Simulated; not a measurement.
# MgSc2S4 (Fd-3m): Mg_i (4-fold void), q = 0, part 2 of 2

How does the lattice of MgSc2S4 (Fd-3m) respond to Mg_i (4-fold void) at charge 0, and which states lie at the filling edge? The model is a cell of 56 host atoms with 1 Mg put in.

Plane-wave PAW DFT, PBEsol; relaxation and single points of a defect supercell.

So far: The structure; Relaxing the atoms, PBEsol.

### 3. Levels and charges at this geometry

Level of this step: plane-wave PAW DFT, PBEsol; single point of a neutral defect supercell on the structure relaxed with PBEsol.

Defect states can disperse in a cell of this size, so the energy is taken again at a 2×2×2 shifted mesh, on the relaxed structure. This run also reports how far each state near the gap is spread, and the spin density at the nuclei.

The sampling is now a 2×2×2 shifted mesh.

q0_M2.point/input.yaml reads:

```yaml
crystal:
  checkpoint: "../q0_M2.relax.run"
  host: checkpoint
basis:
  ecutwfc: 420
  xc_grid: 2
hamiltonian:
  xc: pbesol
kpoints:
  mp_grid: { grid: [2, 2, 2], shift: [0.5, 0.5, 0.5] }
magnetization:
  spin_polarized: true
  initial_magnetization: 2
  spin_locking: { lock_magnetization: hard }
scf:
  occupations: { method: fermi_dirac, width: 0.01 }
  max_iter: 80
output:
  forces: true
  eigenvalues: true
  charged_corrections:
    epsilon: 6.61
    static_epsilon: 15.67
    defect_position: [0.161988, 0.125, 0.088012]
  eigenstates: { localisation: true }
  populations: true
  efg: {}
  band_densities: [{ bands: [v1, v1] }, { bands: [c1, c1] }]
  write_density: true
  write_potential: true
  volumetric_format: npy
checkpoint:
  read: "../q0_M2.relax.run"
  write: "../q0_M2.point.run"
  compress: false
  write_wavefunctions: false
  write_every: 100000
```

Started as:

```sh
dft run input.yaml --threads 4 --pin off --max-ram 14131MiB --backend cpu --events-out ev --progress --plain --runs-dir out
```

Numbers of over 12 decimals in the logs are rounded to 6 here.

What it wrote:

```text
[...]
crystal.checkpoint: the structure is that of <dir>, a `relax` run, at its step 15: its result, under pbesol at a charge of 0 e; 57 atoms read, 0 with a starting moment; crystal.structure_sha256 for this input is
[...]
Crystal: 57 atoms, lattice volume = 1184.527 Å³
Basis set: ecut = 420 eV, 23031 PW (Γ), exchange–correlation on 144×144×144 points (8 copies of the dense FFT grid, shifted against one another)
Bands: 287, of which v1, the nominal top of the filled ones, is band 229 counted from 1 (228 counted from 0)
Symmetry: 1 space group operations
[...]
k-points: 4 of 8 (time reversal used)
[...]
Stability of the state it starts from, as read at its close in the collinear treatment: not read negative (Ritz values of 1 − χ₀K, real part plus size of imaginary part, from 0.45 to 0.46, by its mixing steps under no symmetry); [...]
Starting moments: Σ|m| = 2 μB on 57 of 57 sites; this step starts from the density that it was given
[...]
iter 1 solved again at ethr=1.18e-6 eV; its pass at ethr=3.10e-3 eV (dr2=5.39e-3 eV) is discarded
SCF iter   1: F=—  HF=-79408.414612 eV  |F-HF|=—  |Δ(HF+E_count)|=         —  Δρ=5.79e-4 (↑5.79e-4 ↓3.15e-4)  dr2=6.04e-3  dr2_m=1.26e-3  M=2.000 μB ∫|m|=2.119 μB  β_m=0.30  ethr=1.18e-6  ⟨swp⟩=5.0  Hψ=14785  notcnv=0
[...]
spin=Collinear: Kerker preconditioning applied to the charge; magnetization (m = ρ↑ − ρ↓) channel mixes plain (no charge-response kernel on spin).
SCF iter   2: F=—  HF=-79408.415255 eV  |F-HF|=—  |Δ(HF+E_count)|=   6.43e-4  Δρ=4.17e-4 (↑4.17e-4 ↓2.39e-4)  dr2=3.13e-3  dr2_m=6.89e-4  M=2.000 μB ∫|m|=2.118 μB  β_m=0.65  ethr=1.18e-6  ⟨swp⟩=1.6  Hψ=2344  notcnv=0
[...]
SCF iter  10: F=-79408.417176 eV  HF=-79408.417176 eV  |F-HF|=1.51e-9  |Δ(HF+E_count)|=  9.02e-10  Δρ=1.78e-7 (↑1.78e-7 ↓1.52e-7)  dr2=3.75e-9  dr2_m=1.84e-11  M=2.000 μB ∫|m|=2.117 μB  ethr=6.52e-12  ⟨swp⟩=6.5  Hψ=11024  notcnv=0
SCF 1 converged in 10 iterations: F = -79408.417176 eV  dr2 = 3.75e-9
[...]
SCF converged after 10 iterations
[...]
Magnetization: 2.0000 μB (230.0000 up, 228.0000 down)
Absolute magnetization: 2.1191 μB (∫|ρ↑−ρ↓|, with the PAW one-centre terms)
[...]
Per-site moments (μB) at R_I (Å): [(0.00580299, 0.936153), (0.00626065, 0.997934), (0.00625908, 0.997902), [... 54 left out ...]
Free energy (F): -79408.417176 eV
[...]
Internal energy: -79408.407619 eV  (E = F + TS)
E sigma→0 (E₀):  -79408.412397 eV
Entropy (-TS):   -0.009556 eV (-0.168 meV/atom)
Fermi energy:    7.998888 (↑ 8.057383, ↓ 6.971206) eV
[...]
--- Forces (eV/Å), atoms counted from 1 ---
  atom   1  Mg    -0.00265402    -0.00165005    -0.00504650
  atom   2  Mg     0.00682664    -0.00031060    -0.00168638
  [... 2 atoms left out ...]
  atom   5  Mg     0.00443131     0.00257333     0.00238404
  [... 11 atoms left out ...]
  atom  17  Sc     0.02914403    -0.00034762    -0.02924257
  [... 7 atoms left out ...]
  atom  25  S     -0.02162984    -0.03129555     0.05293019
  [... 9 atoms left out ...]
  atom  35  S      0.02583933    -0.05371905     0.02995753
  [... 1 atom left out ...]
  atom  37  S     -0.03040849     0.05312312    -0.02761744
  [... 8 atoms left out ...]
  atom  46  S      0.03251771     0.02620513    -0.04839218
  [... 2 atoms left out ...]
  atom  49  S     -0.05177146     0.03092674     0.02255506
  [... 3 atoms left out ...]
  atom  53  S      0.04777816    -0.02545079    -0.03157194
  [... 3 atoms left out ...]
  atom  57  Mg     0.00116837     0.00003992    -0.00131888
  max |Σ_I F_I| component: 4.20e-7 eV/Å
--- PAW observables at the nuclei: V_zz in 10²¹ V/m², potentials from the cell's mean, atoms counted from 1 ---
  atom   1  Mg V_zz =    -2.309984   η = 0.0031   by run symmetry: allowed
            electrostatic potential = -1100.652534 V   contact ρ = 7763.986642 e/Å³   contact ρ_s (e/Å³): all electrons +0.292140, valence +0.290442
  [... 6 lines on atoms farther from the defect left out ...]
  atom   5  Mg V_zz =    -2.310008   η = 0.0015   by run symmetry: allowed
[...]
atom  17  Sc V_zz =    -0.746572   η = 0.5508   by run symmetry: allowed
[...]
atom  25  S  V_zz =    +3.659478   η = 0.7781   by run symmetry: allowed
[...]
atom  35  S  V_zz =    +3.654443   η = 0.7804   by run symmetry: allowed
[...]
atom  37  S  V_zz =    +3.652187   η = 0.7803   by run symmetry: allowed
[...]
atom  46  S  V_zz =    +3.650561   η = 0.7794   by run symmetry: allowed
[...]
atom  49  S  V_zz =    +3.658310   η = 0.7777   by run symmetry: allowed
[...]
atom  53  S  V_zz =    +3.651846   η = 0.7790   by run symmetry: allowed
[...]
atom  57  Mg V_zz =    +0.013045   η = 0.3715   by run symmetry: allowed
[...]
--- Band table (eV; the first three rows and the last of 8) ---
[...]
[... further k-points left out ...]
--- Löwdin populations: 57 sites ---
  site symbol       q [e]    m [muB]
     0     Mg      8.5711     0.0131
     1     Mg      8.5683     0.0135
  [... 2 atoms left out ...]
     4     Mg      8.5711     0.0131
  [... 11 atoms left out ...]
    16     Sc     10.2261     0.1433
  [... 7 atoms left out ...]
    24      S      6.7930    -0.0030
  [... 9 atoms left out ...]
    34      S      6.7928    -0.0030
  [... 1 atom left out ...]
    36      S      6.7927    -0.0030
  [... 8 atoms left out ...]
    45      S      6.7929    -0.0029
  [... 2 atoms left out ...]
    48      S      6.7929    -0.0029
  [... 3 atoms left out ...]
    52      S      6.7929    -0.0029
  [... 3 atoms left out ...]
    56     Mg      8.5675     0.0123
  spilling = 0.005446 (of n_electrons = 458.000000)
--- Band densities, each state counted as filled ---
  window                                       electrons  max residual (eV)  cut levels
  bands: [v1, v1]                    1.000000 + 1.000000             1.1e-4           0
  bands: [c1, c1]                    1.000000 + 1.000000             9.9e-5           0
```

Run time: 3 min. Hardware: 4 threads of Intel Xeon Platinum 8375C at 2.90GHz (Ice Lake), shared host; peak memory 6.4 GiB; 11 min of CPU time.

Under PBEsol at a 2×2×2 shifted mesh the largest force component on this structure is 0.05 eV/Å.

From eigenstates.tsv, first k-point; energies on the run's zero. The participation number counts the atoms that a state is spread over, of 57; bands count from 0.

```csv
spin,band,energy (eV),occupation,participation,largest share on,share
down,222,5.553,1.00,16.2,S26,0.10
down,223,5.583,1.00,32.5,S32,0.07
down,224,5.584,1.00,33.0,S32,0.07
down,225,5.701,1.00,32.5,S31,0.05
down,226,5.950,1.00,37.2,S32,0.04
down,227,5.959,1.00,37.4,S32,0.04
down,228,7.949,0.00,33.3,Sc10,0.06
down,229,8.128,0.00,30.4,Sc21,0.05
down,230,8.171,0.00,30.3,Sc22,0.05
down,231,8.299,0.00,31.5,Sc21,0.06
down,232,8.300,0.00,31.5,Sc17,0.06
up,224,5.575,1.00,33.0,S32,0.07
up,225,5.691,1.00,32.4,S31,0.05
up,226,5.942,1.00,37.2,S32,0.04
up,227,5.951,1.00,37.4,S32,0.04
up,228,7.835,1.00,30.9,Sc10,0.06
up,229,8.049,0.70,29.9,Sc19,0.05
up,230,8.095,0.02,29.8,Sc22,0.05
up,231,8.217,0.00,31.0,Sc21,0.06
up,232,8.220,0.00,31.0,Sc17,0.06
up,233,8.329,0.00,32.2,Sc12,0.06
up,234,8.519,0.00,27.8,Sc12,0.06
```

Löwdin populations of the atoms near the centre, and their excess over far atoms of the same element, which can also hold differences between inequivalent host sites (the log counts sites from 0):

```csv
atom,distance from the centre (Å),electrons,excess
Mg57,0.54,8.568,-0.001
S49,2.26,6.793,0.089
S25,2.27,6.793,0.089
S53,2.68,6.793,0.089
S46,2.69,6.793,0.089
Mg1,2.78,8.571,0.003
Mg5,2.78,8.571,0.003
S35,3.03,6.793,0.089
```

The largest moments in the atoms' spheres: Sc11 0.10, Sc9 0.10, Sc10 0.10, Sc17 0.08, Sc15 0.08, Sc19 0.08 μB.

Contact couplings A = (2/3) μ0 ge μB gN μN ρs / (2S h), for each element's most abundant magnetic isotope:

```csv
atom,isotope,distance from the centre (Å),contact spin density (e/Å³),A (MHz)
Mg1,25Mg,2.78,0.292,-5.9
Mg5,25Mg,2.78,0.292,-5.9
Mg6,25Mg,5.43,0.280,-5.7
Mg2,25Mg,6.13,0.280,-5.7
Mg4,25Mg,5.43,0.280,-5.7
Mg8,25Mg,6.13,0.280,-5.7
Mg3,25Mg,5.79,0.280,-5.7
Mg7,25Mg,5.79,0.280,-5.7
Mg57,25Mg,0.54,0.238,-4.8
Sc11,45Sc,4.92,-0.0481,-3.9
```

Spin density in the ac plane at fractional y = 0.125, through the centre, with atoms of Sc and S and Mg within 0.45 Å of it.

Ten even steps from '_' (-0.002 e/Å³) to '@' (0.062 e/Å³), each cell a mean:
```
________________......____..________________________________
________________..--==----::________________________________
__________________..**%%**..________________________________
__________________::++****--..______________________________
__________________..::..::::..______________________________
________________________....________________________________
__....____....______________________________________________
..::======--..______________________________________________
__..==@@@@--________________________________________________
____--%%%%++::..____________________________________________
__..::::..::::..____________________________________________
__________....______________________________________________
______________________________________________......____..__
______________________________________________..--==::--::..
________________________________________________..++%%**..__
________________________________________________..++****--..
________________________________________________..::..::::..
________________________________________________________..__
________________________________......____..________________
________________________________..====----..________________
__________________________________==@@@@++..________________
________________________________..==####++..________________
________________________________..::..::--....______________
________________________________________....________________
```
Columns run along a (10.6 Å), rows up along c (10.6 Å). Atoms in or near the plane, at fractional coordinates: Sc at (0.13, 0.62), Sc at (0.63, 0.13), Sc at (0.38, 0.87), Sc at (0.88, 0.37), S at (0.37, 0.12), S at (0.88, 0.61), S at (0.37, 0.63), S at (0.88, 0.13), S at (0.12, 0.37), S at (0.62, 0.88), S at (0.13, 0.88), S at (0.64, 0.37), Mg at (0.13, 0.12).

Valence density in the ac plane at fractional y = 0.125, through the centre, with atoms of Sc and S and Mg within 0.45 Å of it. It is the smooth field of the valence electrons, not physical close to the nuclei.

Values in e/Å³, 13 rows by 16 columns, each cell a mean:
```
 0  1  1  0  0  1  1  0  0  1  1  0  0  0  0  0
 0  1  1  1  0  4  6  1  1  1  1  1  0  0  0  0
 0  1  1  0  0  1  1  0  0  1  1  0  0  0  0  0
 0  0  1  0  0  1  1  0  0  0  0  0  0  0  0  0
 0  4  5  1  1  1  1  1  0  0  0  0  0  1  1  1
 0  2  3  0  0  1  1  0  0  0  0  0  0  1  1  1
 0  0  0  0  0  0  0  0  0  0  0  0  0  0  0  0
 0  1  1  1  0  0  0  0  0  1  1  1  0  3  4  1
 0  1  1  1  0  0  0  0  0  1  1  1  0  3  4  1
 0  0  0  0  0  0  0  0  0  0  1  0  0  0  0  0
 0  2  3  0  0  1  1  0  0  2  3  0  0  1  1  0
 0  6 11  0  0  1  1  1  0  4  5  1  0  1  1  1
 0  0  0  0  0  1  1  0  0  0  1  0  0  0  0  0
```
Columns run along a (10.6 Å), rows up along c (10.6 Å). Atoms in or near the plane, at fractional coordinates: Sc at (0.13, 0.62), Sc at (0.63, 0.13), Sc at (0.38, 0.87), Sc at (0.88, 0.37), S at (0.37, 0.12), S at (0.88, 0.61), S at (0.37, 0.63), S at (0.88, 0.13), S at (0.12, 0.37), S at (0.62, 0.88), S at (0.13, 0.88), S at (0.64, 0.37), Mg at (0.13, 0.12).

Electrostatic potential energy in the ac plane at fractional y = 0.125, through the centre, with atoms of Sc and S and Mg within 0.45 Å of it. With pseudopotentials it is smooth inside the atoms' cores, unlike the true potential.

Values in eV, 13 rows by 16 columns, each cell a mean:
```
  8  -5 -11   5   6  -8 -13   2   6 -10 -11   7  11  11  10   9
  5 -25 -27  -8  -1 -36 -45 -10   0 -27 -27  -1  10  11  11  10
  9  -3  -9   5   5  -9 -14   2   8  -1  -3   7   8   9  11  11
  7  -1  -4   5   7  -2  -2   8  11  11  10   8   7   6   4   9
  0 -34 -42  -8  -1 -26 -27   1  11  11  11  10   7 -19 -26  -7
  3 -19 -25  -2   6 -11 -12   5   9  10  11  11   9 -13 -22  -3
  8   4   3   8  11  10   9   8   7   8   8  10   9   3   1   7
  4 -19 -23   0  11  11  10   9   7 -12 -22  -3   2 -27 -34  -6
  4 -21 -25  -1   9  10  11  11   8 -18 -26  -8   1 -28 -35  -6
  9   5   3   7   9   9  10  11  10   4   0   7   8   3   1   7
  5 -13 -20   2   6 -12 -15   4   3 -18 -25  -2   6 -12 -18   1
  3 -30 -41  -3   2 -26 -27  -4   0 -34 -42  -9   3 -24 -27  -6
  7   2   0   7   8   0  -2   7   7  -1  -4   5   9   4   1   7
```
Columns run along a (10.6 Å; values clipped at the 3rd and 97th percentile), rows up along c (10.6 Å). Atoms in or near the plane, at fractional coordinates: Sc at (0.13, 0.62), Sc at (0.63, 0.13), Sc at (0.38, 0.87), Sc at (0.88, 0.37), S at (0.37, 0.12), S at (0.88, 0.61), S at (0.37, 0.63), S at (0.88, 0.13), S at (0.12, 0.37), S at (0.62, 0.88), S at (0.13, 0.88), S at (0.64, 0.37), Mg at (0.13, 0.12).

### 4. What came out

| Quantity | Value |
| --- | --- |
| charge | 0 |
| total moment | 2.00 μB, locked in the input |
| energy over the lowest state of this charge, uncorrected | 0.11 eV |
| energy gained in the first finished relaxation of this state as set up | 2.77 eV, from the start as set up |
| largest displacement from the places given at the start | 0.54 Å |
| neighbours of Mg57 | S 2.62, S 2.62, S 2.62, S 2.62, S 2.62, S 2.62 Å |
| states at the filling edge | filled in part |

At charge 0 the cell relaxes by 2.77 eV from its start (a figure that depends in part on that start) in its first finished relaxation; after the last one (PBEsol) atoms stand up to 0.54 Å from the places given at the start. Another run of this charge, with another spin or start, lies 0.11 eV lower under PBEsol at a 2×2×2 shifted mesh, a margin that sampling or further relaxation can turn. The energy fell by 2.768 eV from the randomly displaced start; against the sites as typed, Mg57 ends farthest off, by 0.54 Å, once the mean shift is taken out. Under PBEsol at a 2×2×2 shifted mesh, some levels at the filling edge are filled in part, under a smearing of 0.01 eV. Under PBEsol the spin or a carrier reads as spread out; as far as it is, those hyperfine couplings shrink as the cell grows and aren't those of a centre alone. Limits: PBEsol makes the gap too small and tends to spread out bound carriers.

[Logs are printed without paths, hosts, clocks, repeated set-up lines and the standing remarks that a program may print on its own settings, such as how far it seeks lower states.]

[Hosts, paths, dates, database ids (printed as entryN), source tags and the programs' standing remarks are cut or masked in the printed files.]

[A defect's name tells the site on which it was built; relaxed atoms can leave that site.]

[For some hosts the program warned that the k-mesh of the response run may be too coarse for force constants and the static dielectric constant; such warnings are not shown here.]
